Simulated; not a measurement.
# Al_Mg (+1) in a 90-atom cell of MgAl2C2 (P-3m1), part 2 of 2

Aim: the structure, spin and electronic states of Al_Mg in MgAl2C2 (P-3m1) with charge +1. The model is a cell of 90 host atoms with 1 Mg taken out and 1 Al put in.

Plane-wave PAW DFT, r2SCAN; relaxation and single points of a defect supercell at fixed charge in a uniform background.

So far: Set-up; Relaxation, r2SCAN.

## (3) Levels and charges at this geometry

Level of this step: plane-wave PAW DFT, r2SCAN; single point of a charged defect supercell on the structure relaxed with r2SCAN.

This run also reports how far each state near the gap is spread.

Contents of qp1.point/input.yaml:

```yaml
crystal:
  checkpoint: "../qp1.relax.run"
  host: checkpoint
total_charge: 1
basis:
  ecutwfc: 500
  xc_grid: 2
hamiltonian:
  xc: r2scan
kpoints:
  mp_grid: { grid: [1, 1, 1], shift: [0.25, 0.25, 0.25] }
scf:
  occupations: { method: fixed }
  max_iter: 100
output:
  forces: true
  eigenvalues: true
  charged_corrections:
    epsilon: [7.68, 7.68, 8.94]
    static_epsilon: [16.33, 16.33, 31.71]
    defect_position: [0.666667, 0.666667, 0.5]
  eigenstates: { localisation: true }
  populations: true
  band_densities: [{ bands: [v1, v1] }, { bands: [c1, c1] }]
  write_density: true
  write_potential: true
  volumetric_format: npy
checkpoint:
  read: "../qp1.relax.run"
  write: "../qp1.point.run"
  compress: false
  write_wavefunctions: false
  write_every: 100000
```

The run is started by

```bash
> dft run input.yaml --threads 4 --pin off --max-ram 6594MiB --backend cpu --events-out ev --progress --plain --runs-dir out
```

Numbers of over 12 decimals in the logs are rounded to 6 here.

The program printed:

```text
[...]
crystal.checkpoint: the structure is that of <dir>, a `relax` run, at its step 6: its result, under r2scan at a charge of 1 e; 90 atoms read, 0 with a starting moment; crystal.structure_sha256 for this input is
[...]
Crystal: 90 atoms, lattice volume = 1025.693 Å³
Basis set: ecut = 500 eV, 25975 PW (Γ), exchange–correlation on 150×150×180 points (8 copies of the dense FFT grid, shifted against one another)
Bands: 302, of which v1, the nominal top of the filled ones, is band 212 counted from 1 (211 counted from 0)
Symmetry: 1 space group operations
[...]
k-points: 1
[...]
Stability of the state it starts from, as read at its close in the unpolarized treatment: not read negative (Ritz values of 1 − χ₀K, real part plus size of imaginary part, from 1.0 to 1.8, by its mixing steps under no symmetry)
[...]
SCF iter   1: F=—  HF=-61831.668394 eV  |F-HF|=—  |Δ(HF+E_count)|=         —  Δρ=6.53e-7  dr2=3.68e-9  dr2_τ=1.84e-10  ethr=2.75e-12  ⟨swp⟩=3.0  Hψ=711  notcnv=0
[...]
SCF iter   2: F=-61831.668394 eV  HF=-61831.668394 eV  |F-HF|=1.47e-9  |Δ(HF+E_count)|=   2.34e-9  Δρ=4.18e-7  dr2=1.59e-9  dr2_τ=2.43e-11  ethr=1.00e-12  ⟨swp⟩=6.0  Hψ=1150  notcnv=0
SCF 1 converged in 2 iterations: F = -61831.668394 eV  dr2 = 1.59e-9
[...]
SCF converged after 2 iterations
Free energy (F): -61831.668394 eV
[...]
Internal energy: -61831.668394 eV  (E = F + TS)
E sigma→0 (E₀):  -61831.668394 eV
Fermi energy:    8.337962 eV
[...]
--- Forces (eV/Å), atoms counted from 1 ---
  atom   1  Mg     0.00068503     0.00046657    -0.00160082
  atom   2  Al    -0.00549724     0.00516955     0.00175550
  [... 40 atoms left out ...]
  atom  43  Al     0.00631927    -0.00283239    -0.00041374
  [... 1 atom left out ...]
  atom  45  C     -0.00447602     0.00772955    -0.00321993
  [... 1 atom left out ...]
  atom  47  Al    -0.00207366     0.00521459    -0.00020144
  [... 1 atom left out ...]
  atom  49  C      0.00645955    -0.00367508    -0.00437858
  [... 5 atoms left out ...]
  atom  55  C     -0.00750701     0.00484996    -0.00667327
  [... 17 atoms left out ...]
  atom  73  Al     0.00414445    -0.00248782    -0.00088763
  [... 5 atoms left out ...]
  atom  79  C      0.00615141    -0.00469949    -0.00050596
  [... 5 atoms left out ...]
  atom  85  C     -0.00854265     0.00074625     0.00020397
  atom  86  Al     0.00002500     0.00225011     0.00259129
  [... 2 atoms left out ...]
  atom  89  C     -0.00098238    -0.00601105    -0.00408660
  [... 1 atom left out ...]
  max |Σ_I F_I| component: 1.61e-2 eV/Å
[...]
F Makov-Payne    = n/a  (the rows are of the electrons' constant alone; dft place-levels tells what screens the charge)
[...]
--- Band table (eV) ---
[...]
--- Löwdin populations: 90 sites ---
  site symbol       q [e]
     0     Mg      8.3602
     1     Al      2.3283
  [... 40 atoms left out ...]
    42     Al      2.2483
  [... 1 atom left out ...]
    44      C      5.2592
  [... 1 atom left out ...]
    46     Al      2.2484
  [... 1 atom left out ...]
    48      C      5.2590
  [... 5 atoms left out ...]
    54      C      5.2623
  [... 17 atoms left out ...]
    72     Al      2.2458
  [... 5 atoms left out ...]
    78      C      5.2622
  [... 5 atoms left out ...]
    84      C      5.2596
    85     Al      2.1759
  [... 2 atoms left out ...]
    88      C      5.2592
  [... 1 atom left out ...]
  spilling = 0.009813 (of n_electrons = 424.000000)
--- Band densities, each state counted as filled ---
  window                                       electrons  max residual (eV)  cut levels
  bands: [v1, v1]                               2.000000             2.7e-9           0
  bands: [c1, c1]                               2.000000             7.3e-6           0
```

The job ended after 27 s (4 threads of Arm Neoverse V2, shared host; peak memory 2.3 GiB; 1.7 min of CPU time).

From eigenstates.tsv, first k-point; energies on the run's zero. The participation number counts the atoms that a state is spread over, of 90; bands count from 0.

| spin | band | energy (eV) | occupation | participation | largest share on | share |
| --- | --- | --- | --- | --- | --- | --- |
| both | 206 | 7.751 | 2.00 | 55.4 | C59 | 0.03 |
| both | 207 | 7.854 | 2.00 | 56.5 | C4 | 0.03 |
| both | 208 | 8.041 | 2.00 | 55.6 | C10 | 0.03 |
| both | 209 | 8.243 | 2.00 | 53.2 | C50 | 0.03 |
| both | 210 | 8.303 | 2.00 | 44.8 | C14 | 0.04 |
| both | 211 | 8.338 | 2.00 | 46.0 | C5 | 0.04 |
| both | 212 | 10.983 | 0.00 | 85.1 | Al86 | 0.02 |
| both | 213 | 11.108 | 0.00 | 80.5 | Al86 | 0.04 |
| both | 214 | 11.395 | 0.00 | 83.4 | Al86 | 0.02 |
| both | 215 | 11.443 | 0.00 | 82.1 | Al86 | 0.03 |
| both | 216 | 11.550 | 0.00 | 80.5 | Al86 | 0.04 |

Under r2SCAN at one point at (¼, ¼, ¼), the highest filled state is spread over 46 of 90 atoms, and the lowest empty one, 2.64 eV above it, is spread over 85 of 90 atoms.

Valence electrons by atom (Löwdin), nearest atoms first, with the excess over far atoms of the same element, which can also hold differences between inequivalent host sites (the log counts sites from 0):

| atom | distance from the centre (Å) | electrons | excess |
| --- | --- | --- | --- |
| Al86 | 0.00 | 2.176 | -0.150 |
| C45 | 2.41 | 5.259 | -0.097 |
| C49 | 2.41 | 5.259 | -0.097 |
| C85 | 2.42 | 5.260 | -0.097 |
| C89 | 2.42 | 5.259 | -0.097 |
| C55 | 2.43 | 5.262 | -0.094 |
| C79 | 2.43 | 5.262 | -0.094 |
| Al73 | 2.81 | 2.246 | -0.081 |

Smooth density of the highest filled band in the ab plane at fractional z = 0.500, through the centre, with atoms of Mg and Al within 0.45 Å of it.

Ten steps, logarithmic in the rise over the least value, from '0' (0.04 × 1e-3 Å⁻³) to '9' (1.89 × 1e-3 Å⁻³), each cell a mean:
```
7555555467645444257645554347
6677776556667665445667765434
7888876667788775556788875446
7898765677888754467899864456
7887545667876423467898634456
6764456666653134567876456545
4413565434402455555544666532
5435665335524666530035666534
4245654234225666413235665315
5455542455445654467655542045
7665446777544435788764313577
7665568887643357898764346788
7666789987644578888755567888
6666788876544577776655677777
6545666656523455555543455555
8745555468845555557854455447
6678887567678887657667777657
7899986466789997556789987546
8999975678899985578899975567
8998657888898756888898756788
8876689998876578998876578998
7656899987655789988755799998
6657899876646788876656899887
7656777667745666657756777657
```
Columns run along a (10.1 Å), rows up along b (10.1 Å). Atoms in or near the plane, at fractional coordinates: Mg at (0.00, 0.00), Mg at (0.00, 0.33), Mg at (0.00, 0.67), Mg at (0.33, 0.00), Mg at (0.33, 0.33), Mg at (0.33, 0.67), Mg at (0.67, 0.00), Mg at (0.67, 0.33), Al at (0.67, 0.67).

Smooth density of the lowest empty band in the ab plane at fractional z = 0.500, through the centre, with atoms of Mg and Al within 0.45 Å of it.

Values in units of 1e-3 Å⁻³, 13 rows by 16 columns, each cell a mean:
```
0.8 1.4 1.5 1.3 0.7 0.7 1.1 1.3 1.3 0.9 0.6 0.9 1.4 1.6 1.2 0.6
2.0 2.1 2.1 2.1 2.3 2.5 2.4 2.3 2.1 2.0 1.9 2.0 2.0 1.9 1.8 1.8
1.8 2.0 2.0 2.2 2.5 2.7 2.6 2.3 2.1 2.3 3.3 4.3 4.0 2.7 1.8 1.6
0.5 0.8 1.1 1.3 1.2 0.8 0.8 1.1 1.7 3.3 3.3 2.9 4.1 2.2 0.9 0.6
0.8 0.8 1.0 0.9 0.5 0.7 0.5 0.9 2.5 3.5 1.5 2.9 3.1 1.5 0.7 0.6
2.1 2.0 1.8 1.6 1.5 1.3 1.3 1.7 3.3 4.6 4.4 3.6 2.2 1.8 1.9 2.0
2.7 2.5 2.2 2.2 2.2 2.0 1.9 2.1 2.5 2.7 2.5 2.3 2.2 2.3 2.6 2.7
1.2 1.3 1.6 1.7 1.6 1.1 1.1 1.5 1.6 1.5 1.2 1.0 1.4 1.6 1.6 1.5
0.8 0.8 1.3 1.4 0.9 0.9 0.9 1.5 1.6 1.0 0.8 0.7 0.9 1.1 0.8 0.7
1.1 1.4 1.6 1.4 1.0 1.0 1.6 1.9 1.8 1.3 1.0 1.3 1.5 1.4 1.2 0.9
2.1 2.1 2.0 2.0 2.1 2.2 2.3 2.3 2.2 2.3 2.3 2.3 2.2 2.2 2.3 2.2
1.6 1.6 1.7 1.7 1.7 1.7 1.7 1.7 1.7 1.8 1.8 1.7 1.9 2.0 2.0 1.9
0.8 0.9 1.4 1.3 0.8 0.8 0.6 0.9 1.1 0.9 0.8 0.7 1.2 1.6 1.5 0.9
```
Columns run along a (10.1 Å), rows up along b (10.1 Å). Atoms in or near the plane, at fractional coordinates: Mg at (0.00, 0.00), Mg at (0.00, 0.33), Mg at (0.00, 0.67), Mg at (0.33, 0.00), Mg at (0.33, 0.33), Mg at (0.33, 0.67), Mg at (0.67, 0.00), Mg at (0.67, 0.33), Al at (0.67, 0.67).

Electrostatic potential energy in the ab plane at fractional z = 0.500, through the centre, with atoms of Mg and Al within 0.45 Å of it. With pseudopotentials it is smooth inside the atoms' cores, unlike the true potential.

Values in eV, 13 rows by 16 columns, each cell a mean:
```
-24   6  10   5 -23 -35   0  10   8  -9 -39 -10   9  10   1 -33
  9  11  11   8   5   7  10  11   9   6   6  10  11  10   7   6
  7   6   9  11  11   8   6   9  11  11   9   4   6  10  11  10
-36  -9   8  10   0 -32 -20   6  11   5  -5  -7  -2  10   9  -8
-44   0  10   6 -28 -53 -10   9   8  -6  -2  -5   5  10   2 -43
  4  10  11   7  -2   1   9  11   8  -1  -2   6  11  10   4  -3
  9   9  10  11  10  10   9  10  11  10  10   9   9  11  10  10
-15  -3   8  11   7 -10  -9   6  11   9  -3 -14   2  10  10   3
-56  -6   9   8 -22 -60 -21   8  10  -4 -54 -42   3  10   4 -40
 -6   9  11   5 -14 -15   6  11   8  -5 -21   0  10  10   2 -18
 10  10  11   9   8  10  10  11  10   9   9  10  11  10   9   9
  0   2   9  11  10   3   0   7  11  11   5  -1   5  10  11   8
-54 -11   9   9  -9 -51 -27   6  10   1 -42 -44   1  10   7 -24
```
Columns run along a (10.1 Å; values clipped at the 3rd and 97th percentile), rows up along b (10.1 Å). Atoms in or near the plane, at fractional coordinates: Mg at (0.00, 0.00), Mg at (0.00, 0.33), Mg at (0.00, 0.67), Mg at (0.33, 0.00), Mg at (0.33, 0.33), Mg at (0.33, 0.67), Mg at (0.67, 0.00), Mg at (0.67, 0.33), Al at (0.67, 0.67).

## (4) One more run at this charge

The first relaxation is repeated from undisplaced atoms, with a change in its input.

Contents of qp1.try0/input.yaml:

```yaml
crystal:
  lattice:
    - [3.37272626, 0.0, 0.0]
    - [-1.68636313, 2.92086662, 0.0]
    - [0.0, 0.0, 5.78431583]
  atoms:
    - { symbol: Mg, position: [0.0, 0.0, 0.0] }
    - { symbol: Al, position: [0.66666667, 0.33333333, 0.35056139] }
    - { symbol: Al, position: [0.33333333, 0.66666667, 0.64943861] }
    - { symbol: C, position: [0.33333333, 0.66666667, 0.27036] }
    - { symbol: C, position: [0.66666667, 0.33333333, 0.72964] }
  supercell: [3, 3, 2]
  defects: [{ substitution: { at: 85, symbol: Al } }]
total_charge: 1
basis:
  ecutwfc: 500
  xc_grid: 2
hamiltonian:
  xc: r2scan
kpoints:
  mp_grid: { grid: [1, 1, 1], shift: [0.25, 0.25, 0.25] }
scf:
  occupations: { method: fermi_dirac, width: 0.01 }
  max_iter: 100
output:
  forces: true
  charged_corrections:
    epsilon: [7.68, 7.68, 8.94]
    static_epsilon: [16.33, 16.33, 31.71]
    defect_position: [0.666667, 0.666667, 0.5]
relax:
  f_tol: 0.02
  max_steps: 40
  escape_saddle: false
```

The program printed:

```text
[...]
Crystal: 90 atoms, lattice volume = 1025.693 Å³
Basis set: ecut = 500 eV, 25975 PW (Γ), exchange–correlation on 150×150×180 points (8 copies of the dense FFT grid, shifted against one another)
Bands: 302, of which v1, the nominal top of the filled ones, is band 212 counted from 1 (211 counted from 0)
Symmetry: 2 space group operations
k-points: 1
[...]
SCF iter   1: F=—  HF=-61829.217158 eV  |F-HF|=—  |Δ(HF+E_count)|=         —  Δρ=9.68e-3  dr2=7.17e-1  dr2_τ=4.76e0  ethr=1.77e-3  ⟨swp⟩=6.0  Hψ=1291  notcnv=0  defer=38
[...]
SCF iter   3: F=—  HF=-61831.389950 eV  |F-HF|=—  |Δ(HF+E_count)|=   1.19e-2  Δρ=1.49e-3  dr2=1.48e-2  dr2_τ=2.63e-3  ethr=5.45e-5  ⟨swp⟩=3.0  Hψ=373  notcnv=0  defer=28
automatic band count: iteration 3 solves 246 bands in place of 302: the levels show a gap, and the empty bands left out lie too high to hold charge; the band table lists the bands solved (type scf.n_extra_bands for more)
SCF iter   4: F=—  HF=-61831.391695 eV  |F-HF|=—  |Δ(HF+E_count)|=   1.74e-3  Δρ=3.58e-4  dr2=1.47e-3  dr2_τ=2.90e-4  ethr=3.50e-6  ⟨swp⟩=2.0  Hψ=368  notcnv=0  defer=28
[...]
SCF iter   6: F=-61831.392531 eV  HF=-61831.392532 eV  |F-HF|=1.12e-6  |Δ(HF+E_count)|=   8.92e-5  Δρ=2.05e-5  dr2=6.14e-6  dr2_τ=4.97e-7  ethr=2.36e-9  ⟨swp⟩=3.0  Hψ=826  notcnv=0
SCF 1 converged in 6 iterations: F = -61831.392531 eV  dr2 = 6.14e-6
[...]
relax step   1: F+E_penalty+E_count = -61831.39253104 eV  Δ(F+E_penalty+E_count) = +0.000e0 eV  max|allowed force component| = 7.131e-1 eV/Å  Δτ_max = 0.0000 Å  (6 SCF iters, dr2 threshold 1.00e-5 eV, accepted)
[...]
relax step   2: F+E_penalty+E_count = -61831.61046846 eV  Δ(F+E_penalty+E_count) = -2.179e-1 eV  max|allowed force component| = 2.890e-1 eV/Å  Δτ_max = 0.0526 Å  (5 SCF iters, dr2 threshold 3.18e-5 eV, accepted)
[...]
relax step   5: F+E_penalty+E_count = -61831.66801466 eV  Δ(F+E_penalty+E_count) = -2.263e-3 eV  max|allowed force component| = 1.713e-2 eV/Å  Δτ_max = 0.0052 Å  (6 SCF iters, accepted)
NSCF: frozen V_eff on 1 k-points
[...]
SCF 6 converged in 2 iterations: F = -61831.668015 eV  dr2 = 2.09e-9
[...]
SCF converged after 2 iterations
Free energy (F): -61831.668015 eV
[...]
Internal energy: -61831.668015 eV  (E = F + TS)
E sigma→0 (E₀):  -61831.668015 eV
Fermi energy:    9.660883 eV
[...]
--- Forces (eV/Å), atoms counted from 1 ---
  atom   1  Mg     0.00414821     0.00747620    -0.00015986
  atom   2  Al     0.00809682    -0.00461869     0.00542691
  [... 42 atoms left out ...]
  atom  45  C      0.00314784    -0.01496908     0.00268770
  [... 3 atoms left out ...]
  atom  49  C     -0.01445194    -0.00450694    -0.00296473
  [... 5 atoms left out ...]
  atom  55  C     -0.00802648     0.00460830    -0.00039362
  [... 17 atoms left out ...]
  atom  73  Al    -0.00586061     0.00350829    -0.01713521
  [... 5 atoms left out ...]
  atom  79  C      0.00802648    -0.00460830     0.00039362
  [... 3 atoms left out ...]
  atom  83  Al    -0.00248568    -0.00237461    -0.01565417
  [... 1 atom left out ...]
  atom  85  C      0.01445194     0.00450694     0.00296473
  atom  86  Al     0.00000000     0.00000000     0.00000000
  atom  87  Al    -0.00082409    -0.00344471     0.01556991
  [... 1 atom left out ...]
  atom  89  C     -0.00314784     0.01496908    -0.00268770
  [... 1 atom left out ...]
  max |Σ_I F_I| component: 1.04e-17 eV/Å
[...]
--- Band table (eV) ---
[...]
--- Relaxed structure (5 steps of the walk, 5 accepted, 0 SCFs on fresh bases) ---
  F+E_penalty+E_count = -61831.66801466 eV   max|allowed force component| = 1.713e-2 eV/Å
  atoms:
    - { symbol: Mg, position: [0.001323, 0.001335, -2.905015920274611e-6] }
    - { symbol: Al, position: [0.222089, 0.111186, 0.176552] }
    [... 42 atoms left out ...]
    - { symbol: C, position: [0.557624, 0.449558, 0.371193] }
    [... 3 atoms left out ...]
    - { symbol: C, position: [0.449636, 0.557680, 0.628766] }
    [... 5 atoms left out ...]
    - { symbol: C, position: [0.557299, 0.776007, 0.370689] }
    [... 17 atoms left out ...]
    - { symbol: Al, position: [0.778200, 0.555097, 0.325716] }
    [... 5 atoms left out ...]
    - { symbol: C, position: [0.776035, 0.557327, 0.629311] }
    [... 3 atoms left out ...]
    - { symbol: Al, position: [0.778157, 0.889921, 0.325687] }
    [... 1 atom left out ...]
    - { symbol: C, position: [0.883697, 0.775654, 0.371234] }
    - { symbol: Al, position: [0.666667, 0.666667, 0.500000] }
    - { symbol: Al, position: [0.889942, 0.778195, 0.674327] }
    [... 1 atom left out ...]
    - { symbol: C, position: [0.775709, 0.883775, 0.628807] }
    [... 1 atom left out ...]
```

The job ended after 78 s (4 threads; peak memory 2.5 GiB).

The change under test: symmetric start. Keys that steer the run, such as step limits, occupations and the start, can differ too, as the input shows.

The steps of the relaxation:

| step | energy less that of the first step (eV) | largest force component (eV/Å) |
| --- | --- | --- |
| 1 | 0.0000 | 0.7131 |
| 2 | -0.2179 | 0.2890 |
| 3 | -0.2653 | 0.0854 |
| 4 | -0.2732 | 0.0327 |
| 5 | -0.2755 | 0.0171 |

The run keeps the 2 symmetry operations that it works with, so distortions that break them were not tested.

The atoms that moved most (Å):

| atom | dx | dy | dz | length |
| --- | --- | --- | --- | --- |
| C49 | 0.042 | 0.019 | -0.074 | 0.087 |
| C85 | -0.042 | -0.019 | 0.074 | 0.087 |
| C89 | 0.005 | -0.045 | -0.074 | 0.086 |
| C45 | -0.005 | 0.045 | 0.074 | 0.086 |
| C79 | -0.027 | 0.016 | -0.068 | 0.075 |
| C55 | 0.027 | -0.016 | 0.068 | 0.075 |
| C80 | -0.012 | 0.007 | -0.024 | 0.028 |
| C54 | 0.012 | -0.007 | 0.024 | 0.028 |

With the change (symmetric start) the relaxation ends 0.000 eV above the first, level with it.

From the caveats of place-levels on the r2SCAN run of this state at one point at (¼, ¼, ¼), each cut to its opening words:

- charge +1: how wide its charge is, is not read beside other atoms or cores, and a band state would take no correction
- charge +1: its displacements don't fall off away from the defect: farther atoms stand 0.02 Å off the host's places

The relaxation ends 3.1 meV an atom lower, with a largest force component of 0.017 eV/Å.

## (5) What came out

```
charge                                                                 : +1
total moment                                                           : none, the run has no spin polarisation
energy gained in the first finished relaxation of this state as set up : 4.85 eV, from the randomly displaced start
largest displacement from the ideal sites                              : 0.09 Å
neighbours of Al86                                                     : C 2.41, C 2.41, C 2.42, C 2.42, C 2.43, C 2.43 Å
correction by place-levels, image charge and alignment (r2SCAN)        : 0.09 eV
move of Al86 off its site                                              : 0.01 Å
highest filled state at the first k-point                              : spread over 46 of 90 atoms
lowest empty state at the first k-point                                : 2.64 eV above it, spread over 85 of 90 atoms
```

What this shows: At charge +1 the cell relaxes by 4.85 eV from its start (a figure that depends in part on that start) in its first finished relaxation; after the last one (r2SCAN) atoms stand up to 0.09 Å from the ideal sites; at the first k-point the highest filled state is spread over 46 of 90 atoms and the lowest empty one lies 2.64 eV above it. place-levels (r2SCAN) holds charge +1 at 0 μB, and puts (+1/0) at 2.17 eV (with band filling) above the valence top, with a gap of 2.13 eV. The energy fell by 4.852 eV from the randomly displaced start; against the sites as typed, C49 ends farthest off, by 0.09 Å, once the mean shift is taken out. With the change (symmetric start) the relaxation ends 0.000 eV above the first, level with it. Limits: one k-point off the zone centre stands for the whole zone; r2SCAN makes the gap too small and tends to spread out bound carriers.

[Logs are printed without paths, hosts, clocks, repeated set-up lines and the standing remarks that a program may print on its own settings, such as how far it seeks lower states.]

[Hosts, paths, dates, database ids (printed as entryN), source tags and the programs' standing remarks are cut or masked in the printed files.]

[A defect's name tells the site on which it was built; relaxed atoms can leave that site.]

[For some hosts the program warned that the k-mesh of the response run may be too coarse for force constants and the static dielectric constant; such warnings are not shown here.]
